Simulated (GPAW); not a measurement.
# Cost against accuracy in the optics of AlN

How far do the settings move the optical read-outs of AlN? The cell comes from an older database entry, whose edges can differ from later determinations, mostly by under a per cent.

Main program and level: GPAW 26.7.0; DFT, PBE, plane-wave PAW (GPAW data sets), scalar-relativistic, RPA, optical limit.

The database entry behind the starting cell differs from later determinations by our own check (inner coordinate u about 0.002 short), so it need not match the best structure at ambient conditions.

## (1) Set-up

Symmetry: P6_3mc, No. 186, hexagonal system. Conventional cell: a = 3.113 Å, b = 3.113 Å, c = 4.981 Å, α = 90.00°, β = 90.00°, γ = 120.00°. Al has 4 N at 1.89 Å nearest. N has 4 Al at 1.89 Å nearest. Farther neighbours and most contacts between anions are not listed.

Coordinates:

```cif
data_structure
_symmetry_space_group_name_H-M 'P6_3mc'
_symmetry_Int_Tables_number 186
_cell_length_a 3.1130
_cell_length_b 3.1130
_cell_length_c 4.9810
_cell_angle_alpha 90.000
_cell_angle_beta 90.000
_cell_angle_gamma 120.000
_cell_volume 41.80
loop_
_atom_site_label
_atom_site_type_symbol
_atom_site_symmetry_multiplicity
_atom_site_Wyckoff_symbol
_atom_site_fract_x
_atom_site_fract_y
_atom_site_fract_z
_atom_site_occupancy
Al1 Al 2 b 0.66667 0.33333 0.50000 1
N1 N 2 b 0.66667 0.33333 0.88000 1
```

## (2) Bands for the response

At the fixed density, many empty bands are solved on the mesh of the response, since the spectrum sums over them.

This step: DFT, PBE, plane-wave PAW (GPAW data sets), scalar-relativistic, bands at fixed density (GPAW 26.7.0).

nscf.py

```python
from ase.dft.bandgap import bandgap
from gpaw import GPAW, FermiDirac

calc = GPAW('gs.gpw').fixed_density(kpts={'size': (12, 12, 7), 'gamma': True}, nbands=39, convergence={'bands': 33},
                                    occupations=FermiDirac(0.001), txt='nscf.txt')
print('gap (eV)', bandgap(calc, output=None)[0])
print('direct gap (eV)', bandgap(calc, direct=True, output=None)[0])
print('top band over the Fermi level (eV)', min(calc.get_eigenvalues(kpt=k)[32] for k in range(len(calc.get_ibz_k_points()))) - calc.get_fermi_level())
calc.write('full.gpw', mode='all')
```

The run is started by

```console
OMP_NUM_THREADS=1 python nscf.py
```

Numbers of over 12 decimals in the logs are rounded to 6 here.

Output:

```text
Diagonalizing LCAO Hamiltonian
Converting LCAO to pw mode
convergence criteria:
- Maximum integral of absolute [eigenst]ate change: 4e-08 eV^2 / valence electron
maximum number of iterations: 150

SCF iterations
|iter     |      energy | eigst |  dens |
|iter:   1||             | +3.36 |       |
|iter:   2||             | +1.85 |       |
|iter:   3||             | +0.75 |       |
[...]
|iter:  11||             | -6.22 |       |
|iter:  12||             | -6.92 |       |
|iter:  13||             | -7.49c|       |
SCF steps: 13
  __  _  _
 | _ |_)|_||  |
 |__||  | ||/\| - 26.7.0

Versions:
  Python: 3.12.14
  ASE:    3.29.0
  Numpy:  2.5.5
  Scipy:  1.18.1
  Libxc:  7.0.0

Input parameters:
  mode=PW(ecut=550.0),
  convergence={'bands': 33},
  gpts=array([18, 18, 27]),
  kpts=MonkhorstPack(size=(12, 12, 7), gamma=True),
  maxiter=150,
  nbands=39,
  occupations=Occupations(name='fermi-dirac', width=0.001, fixmagmom=False),
  parallel={},
  xc=XC(name='PBE')

--- standard output ---
gap (eV) 4.172592
direct gap (eV) 4.172592
top band over the Fermi level (eV) 30.620178
```

It took 2.2 min on 1 thread of Arm Neoverse V1, shared host; peak memory 0.26 GiB.

Read-outs, printed or worked out from the files:

```
gap on the k-mesh      : 4.173 eV
direct gap on the mesh : 4.173 eV
```

## (3) Dielectric function, RPA

Local fields let the induced charge screen the field inside the cell, which as a rule lowers ε, most along directions where the density is uneven.

This step: DFT, PBE, plane-wave PAW (GPAW data sets), scalar-relativistic, RPA, optical limit (GPAW 26.7.0).

df.py

```python
from gpaw.response.df import DielectricFunction

df = DielectricFunction('full.gpw', frequencies={'type': 'nonlinear', 'domega0': 0.03, 'omega2': 8},
                        ecut=70,
                        eta=0.12,
                        nbands=33,
                        txt='df.txt')
for direction in ['x', 'z']:
    df.get_dielectric_function(xc='RPA', direction=direction, filename=f'df_{direction}.csv')
```

The run is started by

```console
OMP_NUM_THREADS=1 python df.py
```

Output:

```text
Using integrator: PointIntegrator
NonLinearFrequencyDescriptor(from 0.000 to 50.231 eV, 466 points)
Nonperiodic BCs:  [False False False]
Using integrator: PointIntegrator
NonLinearFrequencyDescriptor(from 0.000 to 50.231 eV, 466 points)
Nonperiodic BCs:  [False False False]

Calculating chi0 body with:
    Ground state adapter containing:
    Number of spins: 1
    Number of kpoints: 1008
    Number of irreducible kpoints: 112
    Number of completely occupied states: 8
    Number of partially occupied states: 8

    Linear response parametrization:
    q_c: [0.0, 0.0, 0.0]
[...]
Calculating chi0 optical extensions with:
    Ground state adapter containing:
    Number of spins: 1
    Number of kpoints: 1008
    Number of irreducible kpoints: 112
    Number of completely occupied states: 8
    Number of partially occupied states: 8

    Linear response parametrization:
    Number of frequency points: 466
    Planewave cutoff: 70.0
    Number of bands: 33
    Number of planewaves: 55
    Broadening (eta): 0.12
Integrating chi0 head and wings.

Symmetries of q_c:
    Direct symmetries (Uq -> q): 6
    Indirect symmetries (TUq -> q): 6
In total 12 allowed symmetries.

112 groups of equivalent kpoints. 88.888889% reduction.

Integral kind: spectral function wings
```

The job ended after 14 s (1 thread; peak memory 0.27 GiB).

Numbers from this step:

| Property | Result |
| --- | --- |
| electronic dielectric constant ε∞, mean over x, y and z (by symmetry where fewer were run) | 4.315 |
| main peak of Im epsilon, first axis | 7.969 eV |

The Im ε has structure finer than the step of the table below, so its rows give means over 0.5 eV, whole bins alone (the curve runs from 0 to 14.0 eV). Peaks (eV: height): E ∥ x 7.97: 8.45, 8.58: 6.49; E ∥ z 6.71: 8.88, 8.77: 4.65, 9.68: 5.68, 11.87: 5.23.

Values under the direct gap are tails of Lorentzian lines. Im ε against photon energy; means over each step:

```tsv
photon energy (eV)	E ∥ x	E ∥ z
0.5	0.00539	0.00639
1.0	0.0111	0.0132
1.5	0.0175	0.0210
2.0	0.0252	0.0304
2.5	0.0351	0.0428
3.0	0.0489	0.0610
3.5	0.0718	0.0942
4.0	0.139	0.244
4.5	0.433	0.701
5.0	1.00	1.03
5.5	1.12	1.66
6.0	2.31	3.55
6.5	4.09	7.56
7.0	5.77	8.02
7.5	6.67	7.26
8.0	7.61	5.19
8.5	6.07	3.46
9.0	4.95	3.71
9.5	4.01	5.12
10.0	3.72	4.81
10.5	3.85	3.94
11.0	3.94	3.26
11.5	3.56	3.45
12.0	4.06	4.83
12.5	4.24	4.25
13.0	4.16	4.17
13.5	3.59	3.09
```

## (4) Scissors of 2 eV

A scissors shift moves all empty bands up rigidly, as a cheap stand-in for the quasiparticle correction.

df.py, as its differences from that of step 3:

```diff
@@ -6,2 +6,3 @@
                         nbands=33,
+                        eshift=2,
                         txt='df.txt')
```

The run is started by

```console
OMP_NUM_THREADS=1 python df.py
```

Output:

```text
Using integrator: PointIntegrator
NonLinearFrequencyDescriptor(from 0.000 to 50.231 eV, 466 points)
Nonperiodic BCs:  [False False False]
Using integrator: PointIntegrator
NonLinearFrequencyDescriptor(from 0.000 to 50.231 eV, 466 points)
Nonperiodic BCs:  [False False False]

Calculating chi0 body with:
    Ground state adapter containing:
    Number of spins: 1
    Number of kpoints: 1008
    Number of irreducible kpoints: 112
    Number of completely occupied states: 8
    Number of partially occupied states: 8

    Linear response parametrization:
    q_c: [0.0, 0.0, 0.0]
[...]
Calculating chi0 optical extensions with:
    Ground state adapter containing:
    Number of spins: 1
    Number of kpoints: 1008
    Number of irreducible kpoints: 112
    Number of completely occupied states: 8
    Number of partially occupied states: 8

    Linear response parametrization:
    Number of frequency points: 466
    Planewave cutoff: 70.0
    Number of bands: 33
    Number of planewaves: 55
    Broadening (eta): 0.12
Integrating chi0 head and wings.

Symmetries of q_c:
    Direct symmetries (Uq -> q): 6
    Indirect symmetries (TUq -> q): 6
In total 12 allowed symmetries.

112 groups of equivalent kpoints. 88.888889% reduction.

Integral kind: spectral function wings
```

The job ended after 15 s (1 thread; peak memory 0.27 GiB).

Numbers from this step:

```
electronic dielectric constant ε∞, mean over x, y and z (by symmetry where fewer were run) : 3.726
main peak of Im epsilon, first axis                                                        : 9.968 eV
```

The runs together, line E ∥ x. The Im ε, E ∥ x by photon energy; read off at these points:

```tsv
photon energy (eV)	base run	scissors of 2 eV
0.000	0	0
0.250	0.00267	0.00134
0.500	0.00538	0.00270
0.750	0.00817	0.00407
1.000	0.0111	0.00548
1.250	0.0142	0.00693
1.500	0.0175	0.00844
1.750	0.0211	0.0100
2.000	0.0251	0.0117
2.250	0.0297	0.0135
2.500	0.0349	0.0154
2.750	0.0411	0.0175
3.000	0.0486	0.0198
3.250	0.0581	0.0223
3.500	0.0707	0.0251
3.750	0.0896	0.0282
4.000	0.125	0.0318
4.250	0.256	0.0360
4.500	0.343	0.0408
4.750	0.874	0.0467
5.000	0.855	0.0539
5.250	1.05	0.0631
5.500	0.966	0.0756
5.750	1.83	0.0942
6.000	2.46	0.130
6.250	2.54	0.262
6.500	4.36	0.348
6.750	4.96	0.865
7.000	5.70	0.867
7.250	6.64	1.06
7.500	6.58	0.969
7.750	7.32	1.84
7.966	8.45	2.45
8.000	8.34	2.46
8.250	5.96	2.55
8.500	6.34	4.36
8.578	6.49	4.73
8.750	6.16	4.96
9.000	4.88	5.73
9.250	4.35	6.63
9.500	3.99	6.61
9.750	3.60	7.34
9.957	3.61	8.45
10.000	3.73	8.34
10.250	3.79	6.00
10.500	3.73	6.34
10.750	4.20	6.18
10.881	4.33	5.37
11.000	3.99	4.90
11.250	3.50	4.41
11.500	3.43	4.01
11.750	4.01	3.60
12.000	4.02	3.75
12.250	4.02	3.82
12.500	4.35	3.74
12.750	4.16	4.20
13.000	4.36	4.01
13.250	3.79	3.52
13.500	3.53	3.45
13.750	3.58	4.04
```

ε∞ goes from 4.31 to 3.73 and the main peak goes from 7.97 to 9.97 eV, at about the same cost with the bands' step included (this step alone took 15 s, against 14 s).

The most distinct maxima of the Im ε, E ∥ x (base run) lie at 7.97 and 8.58 eV, the highest at 7.97 eV. 

## (5) Scissors of 3 eV

The gap is opened by hand; the transitions move up and the static response falls.

df.py, as its differences from that of step 4:

```diff
@@ -6,3 +6,3 @@
                         nbands=33,
-                        eshift=2,
+                        eshift=3,
                         txt='df.txt')
```

The run is started by

```console
OMP_NUM_THREADS=1 python df.py
```

Output:

```text
Using integrator: PointIntegrator
NonLinearFrequencyDescriptor(from 0.000 to 50.231 eV, 466 points)
Nonperiodic BCs:  [False False False]
Using integrator: PointIntegrator
NonLinearFrequencyDescriptor(from 0.000 to 50.231 eV, 466 points)
Nonperiodic BCs:  [False False False]

Calculating chi0 body with:
    Ground state adapter containing:
    Number of spins: 1
    Number of kpoints: 1008
    Number of irreducible kpoints: 112
    Number of completely occupied states: 8
    Number of partially occupied states: 8

    Linear response parametrization:
    q_c: [0.0, 0.0, 0.0]
[...]
Calculating chi0 optical extensions with:
    Ground state adapter containing:
    Number of spins: 1
    Number of kpoints: 1008
    Number of irreducible kpoints: 112
    Number of completely occupied states: 8
    Number of partially occupied states: 8

    Linear response parametrization:
    Number of frequency points: 466
    Planewave cutoff: 70.0
    Number of bands: 33
    Number of planewaves: 55
    Broadening (eta): 0.12
Integrating chi0 head and wings.

Symmetries of q_c:
    Direct symmetries (Uq -> q): 6
    Indirect symmetries (TUq -> q): 6
In total 12 allowed symmetries.

112 groups of equivalent kpoints. 88.888889% reduction.

Integral kind: spectral function wings
```

It took 15 s on 1 thread; peak memory 0.27 GiB.

This step gave:

- electronic dielectric constant ε∞, mean over x, y and z (by symmetry where fewer were run): 3.509
- main peak of Im epsilon, first axis: 10.97 eV

The runs together, line E ∥ x. Im ε, E ∥ x against photon energy; read off at these points:

```tsv
photon energy (eV)	base run	scissors of 3 eV
0.000	0	0
0.250	0.00267	0.00101
0.500	0.00538	0.00203
0.750	0.00817	0.00306
1.000	0.0111	0.00411
1.250	0.0142	0.00519
1.500	0.0175	0.00630
1.750	0.0211	0.00745
2.000	0.0251	0.00866
2.250	0.0297	0.00993
2.500	0.0349	0.0113
2.750	0.0411	0.0127
3.000	0.0486	0.0142
3.250	0.0581	0.0159
3.500	0.0707	0.0177
3.750	0.0896	0.0196
4.000	0.125	0.0218
4.250	0.256	0.0242
4.500	0.343	0.0269
4.750	0.874	0.0300
5.000	0.855	0.0335
5.250	1.05	0.0376
5.500	0.966	0.0424
5.750	1.83	0.0482
6.000	2.46	0.0553
6.250	2.54	0.0645
6.500	4.36	0.0769
6.750	4.96	0.0955
7.000	5.70	0.131
7.250	6.64	0.264
7.500	6.58	0.350
7.750	7.32	0.852
7.966	8.45	0.785
8.000	8.34	0.874
8.250	5.96	1.06
8.500	6.34	0.974
8.578	6.49	1.20
8.750	6.16	1.83
9.000	4.88	2.46
9.250	4.35	2.57
9.500	3.99	4.35
9.750	3.60	4.98
10.000	3.73	5.74
10.250	3.79	6.64
10.500	3.73	6.60
10.750	4.20	7.36
10.881	4.33	8.07
10.955	4.17	8.44
11.000	3.99	8.32
11.250	3.50	6.02
11.500	3.43	6.30
11.750	4.01	6.16
12.000	4.02	4.92
12.250	4.02	4.41
12.500	4.35	4.01
12.750	4.16	3.63
13.000	4.36	3.75
13.250	3.79	3.82
13.500	3.53	3.75
13.750	3.58	4.22
```

ε∞ goes from 4.31 to 3.51 and the main peak goes from 7.97 to 11.0 eV, at about the same cost with the bands' step included (this step alone took 15 s, against 14 s).

The most distinct maxima of the Im ε, E ∥ x (base run) lie at 7.97 and 8.58 eV, the highest at 7.97 eV. 

## (6) ALDA kernel

The adiabatic LDA kernel adds short-range exchange and correlation to the response; in crystals it binds no excitons.

This step: DFT, PBE, plane-wave PAW (GPAW data sets), scalar-relativistic, linear-response TDDFT with the ALDA kernel, optical limit (GPAW 26.7.0).

df.py

```python
from gpaw.response.df import DielectricFunction

df = DielectricFunction('full.gpw', frequencies={'type': 'nonlinear', 'domega0': 0.03, 'omega2': 8},
                        ecut=70,
                        eta=0.12,
                        nbands=33,
                        txt='df.txt')
for direction in ['x', 'z']:
    df.get_dielectric_function(xc='ALDA', direction=direction, filename=f'df_{direction}.csv')
```

The run is started by

```console
OMP_NUM_THREADS=1 python df.py
```

Output:

```text
Using integrator: PointIntegrator
NonLinearFrequencyDescriptor(from 0.000 to 50.231 eV, 466 points)
Nonperiodic BCs:  [False False False]
Using integrator: PointIntegrator
NonLinearFrequencyDescriptor(from 0.000 to 50.231 eV, 466 points)
Nonperiodic BCs:  [False False False]

Calculating chi0 body with:
    Ground state adapter containing:
    Number of spins: 1
    Number of kpoints: 1008
    Number of irreducible kpoints: 112
    Number of completely occupied states: 8
    Number of partially occupied states: 8

    Linear response parametrization:
    q_c: [0.0, 0.0, 0.0]
[...]
Calculating chi0 optical extensions with:
    Ground state adapter containing:
    Number of spins: 1
    Number of kpoints: 1008
    Number of irreducible kpoints: 112
    Number of completely occupied states: 8
    Number of partially occupied states: 8

    Linear response parametrization:
    Number of frequency points: 466
    Planewave cutoff: 70.0
    Number of bands: 33
    Number of planewaves: 55
    Broadening (eta): 0.12
Integrating chi0 head and wings.

Symmetries of q_c:
    Direct symmetries (Uq -> q): 6
    Indirect symmetries (TUq -> q): 6
In total 12 allowed symmetries.

112 groups of equivalent kpoints. 88.888889% reduction.

Integral kind: spectral function wings
```

Elapsed: 19 s, on 1 thread; peak memory 0.5 GiB.

Read-outs, printed or worked out from the files:

```
electronic dielectric constant ε∞, mean over x, y and z (by symmetry where fewer were run) : 4.474
main peak of Im epsilon, first axis                                                        : 7.944 eV
```

The runs together, line E ∥ x. Table of Im ε, E ∥ x by photon energy; read off at these points:

```tsv
photon energy (eV)	base run	ALDA kernel
0.00	0	0
0.50	0.00538	0.00591
1.00	0.0111	0.0122
1.50	0.0175	0.0192
2.00	0.0251	0.0277
2.50	0.0349	0.0386
3.00	0.0486	0.0539
3.50	0.0707	0.0788
4.00	0.125	0.140
4.50	0.343	0.386
5.00	0.855	0.979
5.50	0.966	1.14
6.00	2.46	2.88
6.50	4.36	5.32
7.00	5.70	6.85
7.50	6.58	7.47
8.00	8.34	8.63
8.50	6.34	6.43
8.58	6.49	6.44
9.00	4.88	4.55
9.50	3.99	3.80
10.00	3.73	3.79
10.50	3.73	3.87
10.88	4.33	4.55
11.00	3.99	4.16
11.50	3.43	3.62
12.00	4.02	4.24
12.50	4.35	4.57
13.00	4.36	4.52
13.50	3.53	3.60
```

ε∞ goes from 4.31 to 4.47 and the main peak goes from 7.97 to 7.94 eV, at about the same cost with the bands' step included (this step alone took 19 s, against 14 s).

The most distinct maxima of the Im ε, E ∥ x (base run) lie at 7.97 and 8.58 eV, the highest at 7.97 eV. 

(Part 1 of 2 ends here.)

[Machine, clock and banner lines and Python warnings are left out of the logs.]

[Logs are printed without paths, hosts, clocks, repeated set-up lines and the standing remarks that a program may print on its own settings, such as how far it seeks lower states.]

[Hosts, paths, dates, database ids (printed as entryN), source tags and the programs' standing remarks are cut or masked in the printed files.]
